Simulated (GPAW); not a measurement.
# GaN (F-43m): refractive index against wavelength

The refractive index of GaN (F-43m) below the direct gap (1.76 eV on the mesh) is read from one computed spectrum, n = √(Re ε).

Symmetry: F-43m, No. 216, cubic system. The conventional cell has a = 4.507 Å, b = 4.507 Å, c = 4.507 Å, α = 90.00°, β = 90.00°, γ = 90.00°. Ga on site a has 4 N at 1.95 Å as nearest neighbours. N on site d is surrounded by 4 Ga at 1.95 Å.

Method: GPAW 26.7.0, PBE, RPA, k-mesh 14×14×14, local fields up to 50 eV, Lorentzian half width 0.12 eV.

Launch of the response step: `OMP_NUM_THREADS=1 python df.py`. The run took 33 s, its band step included, on 1 thread of Arm Neoverse V1, on a shared host.

```
wavelength (nm)  photon energy E (eV)       n
           3000                 0.413  2.4033
           2000                 0.620  2.4121
           1550                 0.800  2.4232
           1310                 0.946  2.4353
           1064                 1.165       ?
```

In the single-oscillator model n² − 1 = E₀E_d/(E₀² − E²), so 1/(n² − 1) = E₀/E_d − E²/(E₀E_d) is linear in E².

Working, on the rows shown:

| x = E² (eV²) | y = 1/(n² − 1) |
| --- | --- |
| 0.170801 | 0.209387 |
| 0.384302 | 0.207545 |
| 0.639837 | 0.205259 |
| 0.895757 | 0.202812 |

Means: x̄ = 0.52267, ȳ = 0.20625. Σ(x − x̄)(y − ȳ) = -0.002682, Σ(x − x̄)² = 0.2959. Slope = -0.002682 / 0.2959 = -0.009064; intercept = ȳ − slope · x̄ = 0.21099. Turned back into n, the line misses the rows shown by at most 0.00034.

Problem. Fill in the last column of the withheld row.

Solution. At x = 1.3578 the line gives y = 0.19868, that is 2.4563. The run gave 2.4599, so the extrapolation is off by 0.0036, 6 % of the range in the table. Beyond its data the fit drifts from the curve.

Refitted with all rows, the slope is -0.009615 and the intercept 0.21123. These give E₀ = √(intercept/−slope) = 4.69 eV and E_d = E₀/intercept = 22.2 eV; E₀ is 2.7 times the direct gap. The electronic limit at long wavelengths, without lattice vibrations, is n = √(1 + 1/intercept) = 2.395. Excitons are left out; PBE gaps are as a rule too small. The values come from a sum over the points of one k-mesh and carry its error, which grows as the direct gap shrinks. The local-field cutoff holds few shells of reciprocal vectors for this small cell, so ε∞ can read a few per cent high. Spin-orbit coupling is left out.

[Logs are printed without paths, hosts, clocks, repeated set-up lines and the standing remarks that a program may print on its own settings, such as how far it seeks lower states.]
